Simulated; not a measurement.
# Polarisability and absorbance of two-dimensional MoI2O2 (model structure), part 2 of 2

Wanted: the polarisability per area and the absorbance of a MoI2O2 (model structure) sheet. The cell was made here by substitution or stacking, whether or not such a phase is known.

DFT, PBE, plane-wave PAW, default files, scalar-relativistic, independent-particle optical response without local fields.

So far: Starting point; Relaxation.

### Step 3. Ground state and bands

First the ground state: is it a metal or has it a gap?

This step: DFT, PBE, plane-wave PAW, default files, scalar-relativistic, ground state.

The cell differs from the one that the last finished run ended in (c 34.355 → 20.480 Å).

Contents of input.yaml:

```yaml
crystal:
  lattice:
    - [3.800933724, 0.0, 0.0]
    - [0.0, 3.8010304991, 0.0]
    - [0.0, 0.0, 20.48]
  atoms:
    - { symbol: I, position: [0.0, 0.0, 0.6337384332] }
    - { symbol: I, position: [0.0, 0.0, 0.3662615668] }
    - { symbol: Mo, position: [0.0, 0.0, 0.5] }
    - { symbol: O, position: [0.5, 0.0, 0.5] }
    - { symbol: O, position: [0.0, 0.5, 0.5] }
kpoints:
  mp_grid: { grid: [7, 7, 1] }
  band_path:
    path:
      - [0.0, 0.0, 0.0]
      - [0.5, 0.0, 0.0]
      - [0.5, 0.5, 0.0]
      - [0.0, 0.5, 0.0]
      - [0.0, 0.0, 0.0]
      - [0.5, 0.5, 0.0]
    npoints: 12
scf:
  occupations: { method: fermi_dirac, width: 0.05 }
  n_extra_bands: 9
hamiltonian:
  xc: pbe
  pseudopotentials: { kind: paw }
output:
  forces: true
  stress: true
  populations: true
  write_bands: true
```

Launch:

```bash
$ dft run input.yaml --threads 4 --pin off --max-ram 8192MiB --backend cpu --events-out ev --progress --plain --runs-dir out
```

Numbers of over 12 decimals in the logs are rounded to 6 here.

Log:

```text
Warning: 8 symmetry operations that the atoms keep within the bar at which the run's group was sought (crystal.symmetry.tolerance 1.0e-5, or twice it) were not taken beside the 8 unitary ones that the detection took (of a slab, those that keep its plane). If the more symmetric cell is meant, write the vectors of crystal.lattice to more decimals, or, with the positions in fractional coordinates, give it by lengths and [...]
[...]
Crystal: 5 atoms, lattice volume = 295.884 Å³
Basis set: ecut = 420 eV, 5813 PW (Γ), exchange–correlation on 54×54×288 points (8 copies of the dense FFT grid, shifted against one another)
Bands: 39, of which v1, the nominal top of the filled ones, is band 30 counted from 1 (29 counted from 0)
Symmetry: 8 space group operations
[...]
k-points: 16 of 49
[...]
SCF iter   1: F=—  HF=-21117.458488 eV  |F-HF|=—  |Δ(HF+E_count)|=         —  Δρ=6.47e-3  dr2=6.33e-1  ethr=1.77e-3  ⟨swp⟩=8.8  Hψ=3068  notcnv=0  defer=13
[...]
SCF iter   9: F=-21117.410402 eV  HF=-21117.410402 eV  |F-HF|=1.75e-8  |Δ(HF+E_count)|=   7.08e-7  Δρ=1.79e-6  dr2=1.01e-8  ethr=1.67e-10  ⟨swp⟩=14.9  Hψ=3241  notcnv=0
SCF 1 converged in 9 iterations: F = -21117.410402 eV  dr2 = 1.01e-8
[...]
NSCF: frozen V_eff on 61 k-points
SCF converged after 9 iterations
Free energy (F): -21117.410402 eV
[...]
Internal energy: -21117.395110 eV  (E = F + TS)
E sigma→0 (E₀):  -21117.402756 eV
Entropy (-TS):   -0.015292 eV (-3.058 meV/atom)
Fermi energy:    -0.333094 eV
[...]
--- Forces (eV/Å), atoms counted from 1 ---
  atom   1  I      0.00000000     0.00000000     0.00005149
  atom   2  I      0.00000000     0.00000000    -0.00005149
  atom   3  Mo    -0.00000000     0.00000000     0.00000000
  atom   4  O     -0.00000000     0.00000000     0.00000000
  atom   5  O      0.00000000     0.00000000     0.00000000
  max |Σ_I F_I| component: 1.58e-29 eV/Å
--- Stress (GPa, compression-positive) ---
        0.001566       0.000000       0.000000
        0.000000      -0.000758       0.000000
        0.000000       0.000000      -0.000262
  P = ⅓ Tr σ = 0.0002 GPa (0.002 kbar)
--- Band table (eV; the first three rows and the last of 16) ---
  k-point 0: bands = [... 26 lower, -2.0025, -1.9582, -1.1681, -0.6243, -0.6241, 0.1046, 0.1047, 1.5209, ... 5 higher]
  k-point 1: bands = [... 26 lower, -1.9736, -1.3617, -1.3026, -0.5909, -0.3197, -0.0783, 0.1478, 1.6592, ... 5 higher]
  k-point 2: bands = [... 26 lower, -2.2545, -1.9084, -1.8517, -0.4368, 0.2514, 0.8530, 0.9353, 1.8380, ... 5 higher]
  k-point 15: bands = [... 26 lower, -2.4084, -2.3257, -2.0500, -1.7676, 1.7560, 1.7768, 2.8789, 2.9658, ... 5 higher]
--- Löwdin populations: 5 sites ---
  site symbol       q [e]
     0      I     17.0185
     1      I     17.0185
     2     Mo     12.7831
     3      O      6.5073
     4      O      6.5073
  spilling = 0.002757 (of n_electrons = 60.000000)
```

Wall time 5.7 s (4 threads of Arm Neoverse V2, shared host); peak memory 0.79 GiB; 22 s of CPU time.

This step gave:

- free energy: -21117.4104 eV
- Fermi energy: -0.3331 eV
- electrons: 60
- symmetry operations: 8
- gap on the path: 0 eV

There are states at the Fermi level within the smearing, so the occupations stay smeared and the carriers get a Drude term.

The electronic bands at the labelled points (eV, zero at the Fermi level; # counts the bands kept):

| point | #11 | #12 | #13 | #14 | #15 | #16 | #17 | #18 |
| --- | --- | --- | --- | --- | --- | --- | --- | --- |
| Γ | -1.67 | -1.62 | -0.83 | -0.29 | -0.29 | 0.44 | 0.44 | 1.85 |
| halfway | -1.83 | -1.59 | -1.40 | -0.14 | 0.56 | 0.90 | 0.96 | 2.13 |
| X | -2.52 | -1.55 | -1.51 | 0.04 | 0.69 | 2.20 | 2.27 | 2.33 |
| halfway | -1.97 | -1.94 | -1.42 | -1.07 | 0.97 | 2.21 | 2.69 | 3.02 |
| S | -2.06 | -2.06 | -1.75 | -1.35 | 2.23 | 2.23 | 3.36 | 3.38 |
| halfway | -1.97 | -1.94 | -1.42 | -1.07 | 0.97 | 2.21 | 2.69 | 3.02 |
| Y | -2.52 | -1.55 | -1.51 | 0.04 | 0.69 | 2.20 | 2.27 | 2.33 |
| halfway | -1.83 | -1.59 | -1.40 | -0.14 | 0.56 | 0.90 | 0.96 | 2.13 |
| Γ | -1.67 | -1.62 | -0.83 | -0.29 | -0.29 | 0.44 | 0.44 | 1.85 |
| halfway | -1.72 | -1.57 | -1.31 | -1.25 | 0.88 | 0.99 | 1.70 | 2.70 |
| S | -2.06 | -2.06 | -1.75 | -1.35 | 2.23 | 2.23 | 3.36 | 3.38 |

### Step 4. Spectrum

With the density converged, the vertical transitions are summed over the zone.

This step: DFT, PBE, plane-wave PAW, default files, scalar-relativistic, independent-particle optical response without local fields.

input.yaml, the sections that differ from step 3:

```yaml
kpoints:
  mp_grid: { grid: [9, 9, 1] }
scf:
  occupations: { method: fermi_dirac, width: 0.1 }
output:
  optics:
    e_range: [0, 10]
    de: 0.05
    sigma: 0.1
    drude_damping: 0.05
    nscf_kmesh: { grid: [14, 14, 1] }
    bands: { spectra_wanted_up_to: 10 }
# crystal, hamiltonian: as in step 3
```

Log:

```text
[...]
Crystal: 5 atoms, lattice volume = 295.884 Å³
Basis set: ecut = 420 eV, 5813 PW (Γ)
Bands: 36, of which v1, the nominal top of the filled ones, is band 30 counted from 1 (29 counted from 0)
Symmetry: 8 space group operations
[...]
k-points: 25 of 81
[...]
SCF iter   1: F=—  HF=-21117.478936 eV  |F-HF|=—  |Δ(HF+E_count)|=         —  Δρ=5.20e-3  dr2=4.03e-1  ethr=1.77e-3  ⟨swp⟩=8.3  Hψ=4114  notcnv=0
[...]
SCF iter  12: F=-21117.449866 eV  HF=-21117.449866 eV  |F-HF|=1.09e-11  |Δ(HF+E_count)|=  4.73e-11  Δρ=2.76e-8  dr2=1.45e-12  ethr=1.00e-12  ⟨swp⟩=5.4  Hψ=2718  notcnv=0
SCF 1 converged in 12 iterations: F = -21117.449866 eV  dr2 = 1.45e-12
[...]
WARN: output.optics: on 3 of the rows wanted, those up to 10.000 eV, the energy-loss function is not bounded in the bands left out, and is left empty along some axis. In full: what the bands over the 77 summed would add to eps1, eps2 and the energy-loss function is held between a lower and an upper bound (10 Lanczos steps). eps1, eps2 and their loss function (loss_summed_bands) are given on every row as the summed ba [...]
SCF converged after 12 iterations
Free energy (F): -21117.449866 eV
[...]
Internal energy: -21117.403981 eV  (E = F + TS)
E sigma→0 (E₀):  -21117.426923 eV
Entropy (-TS):   -0.045884 eV (-9.177 meV/atom)
Fermi energy:    -0.374199 eV
[...]
--- Band table (eV; the first three rows and the last of 25) ---
  k-point 0: bands = [... 26 lower, -1.9829, -1.9597, -1.1254, -0.6353, -0.6351, 0.1088, 0.1090, 1.5392, ... 2 higher]
  k-point 1: bands = [... 26 lower, -1.9646, -1.4226, -1.0765, -0.6543, -0.5197, -0.0726, 0.1352, 1.6368, ... 2 higher]
  k-point 2: bands = [... 26 lower, -1.9571, -1.9181, -1.6091, -0.5159, 0.2048, 0.3764, 0.4217, 1.7787, ... 2 higher]
  k-point 24: bands = [... 26 lower, -2.4114, -2.3615, -2.0681, -1.7132, 1.8411, 1.8542, 2.9825, 3.0065, ... 2 higher]
```

Elapsed: 89 s, on 4 threads; peak memory 2.1 GiB; 5.6 min of CPU time.

Numbers from this step:

* strongest absorbance peak: 1.312 eV
* peak absorbance: 30.03 %
* bands summed: 77
* spectra valid up to: 16.65 eV
* program's estimate of the k-sum error in Im epsilon: 0.23 %
* electrons in the f-sum: 29.80

The absorbance of the free sheet, E ∥ x or y has structure finer than the step of the table below, so its rows give means over 0.25 eV, whole bins alone (the curve runs from 0.3 to 10 eV). Peaks (eV: height): 1.300: 29.9, 8.300: 18.0.

Absorbance of the free sheet, E ∥ x or y against photon energy; means over each step:

| photon energy (eV) | absorbance of the free sheet, E ∥ x or y (%) |
| --- | --- |
| 0.50 | 0.810 |
| 0.75 | 0.381 |
| 1.00 | 1.06 |
| 1.25 | 21.6 |
| 1.50 | 17.8 |
| 1.75 | 8.13 |
| 2.00 | 4.19 |
| 2.25 | 3.20 |
| 2.50 | 3.38 |
| 2.75 | 3.17 |
| 3.00 | 3.12 |
| 3.25 | 3.21 |
| 3.50 | 3.42 |
| 3.75 | 3.58 |
| 4.00 | 3.97 |
| 4.25 | 4.90 |
| 4.50 | 5.45 |
| 4.75 | 3.94 |
| 5.00 | 2.78 |
| 5.25 | 2.92 |
| 5.50 | 4.22 |
| 5.75 | 5.88 |
| 6.00 | 4.87 |
| 6.25 | 4.54 |
| 6.50 | 4.14 |
| 6.75 | 3.66 |
| 7.00 | 5.00 |
| 7.25 | 9.77 |
| 7.50 | 9.81 |
| 7.75 | 11.3 |
| 8.00 | 16.6 |
| 8.25 | 17.6 |
| 8.50 | 16.8 |
| 8.75 | 15.4 |
| 9.00 | 15.9 |
| 9.25 | 15.8 |
| 9.50 | 16.8 |
| 9.75 | 16.5 |

The Im polarisability per area, E ∥ x or y has structure finer than the step of the table below, so its rows give means over 0.5 eV, whole bins alone (the curve runs from 0.3 to 10 eV). Peaks (eV: height): 1.30: 54.2.

Table of Im polarisability per area, E ∥ x or y by photon energy; means over each step:

| photon energy (eV) | Im polarisability per area, E ∥ x or y (Å) |
| --- | --- |
| 1.0 | 7.22 |
| 1.5 | 26.9 |
| 2.0 | 3.88 |
| 2.5 | 2.18 |
| 3.0 | 1.70 |
| 3.5 | 1.59 |
| 4.0 | 1.65 |
| 4.5 | 1.91 |
| 5.0 | 0.950 |
| 5.5 | 1.31 |
| 6.0 | 1.38 |
| 6.5 | 1.05 |
| 7.0 | 1.35 |
| 7.5 | 2.38 |
| 8.0 | 3.71 |
| 8.5 | 3.75 |
| 9.0 | 3.24 |
| 9.5 | 3.33 |

Table of Re polarisability per area, E ∥ x or y by photon energy:

| photon energy (eV) | Re polarisability per area, E ∥ x or y (Å) |
| --- | --- |
| 0.50 | -5.90 |
| 0.75 | 6.61 |
| 1.00 | 18.0 |
| 1.25 | 30.7 |
| 1.50 | -17.5 |
| 1.75 | -11.4 |
| 2.00 | -6.95 |
| 2.25 | -3.45 |
| 2.50 | -2.41 |
| 2.75 | -1.51 |
| 3.00 | -0.900 |
| 3.25 | -0.365 |
| 3.50 | -0.0896 |
| 3.75 | 0.208 |
| 4.00 | 0.461 |
| 4.25 | 0.633 |
| 4.50 | 0.200 |
| 4.75 | -0.211 |
| 5.00 | 0.415 |
| 5.25 | 0.884 |
| 5.50 | 1.35 |
| 5.75 | 0.828 |
| 6.00 | 0.882 |
| 6.25 | 1.01 |
| 6.50 | 1.16 |
| 6.75 | 1.57 |
| 7.00 | 2.44 |
| 7.25 | 2.40 |
| 7.50 | 1.93 |
| 7.75 | 2.42 |
| 8.00 | 2.13 |
| 8.25 | 1.04 |
| 8.50 | 0.262 |
| 8.75 | 0.0870 |
| 9.00 | -0.164 |
| 9.25 | 0.101 |
| 9.50 | -0.587 |
| 9.75 | -0.752 |
| 10.00 | -1.30 |

### Step 5. What came out

* gap on the path: 0 eV
* strongest absorbance peak: 1.31 eV
* peak absorbance: 30.0 %

**Reading.** At this level (PBE, independent particles) the MoI2O2 sheet is metallic or nearly so and absorbs 3.1 % of green light at normal incidence. In the base run the highest peak of the absorbance, the carriers’ rise at the lowest energies apart, is 30.0 % of normally incident light, at 1.31 eV (E ∥ x, up to 10 eV). The carriers' damping of 0.05 eV is typed, not computed; it shapes the response at the lowest energies. The run has no spin polarisation; magnetic order or correlation, untested here, could change the spectrum. Spin-orbit coupling is left out although heavy atoms are present. In the base run the cell is 20.5 Å high, and the in-plane polarisability is (ε − 1) times that height over 4π; a run in another cell uses its own height. The Fermi-Dirac width of 0.1 eV acts as an electron temperature of 1200 K in the carriers' term.

[Logs are printed without paths, hosts, clocks, repeated set-up lines and the standing remarks that a program may print on its own settings, such as how far it seeks lower states.]

[Hosts, paths, dates, database ids (printed as entryN), source tags and the programs' standing remarks are cut or masked in the printed files.]
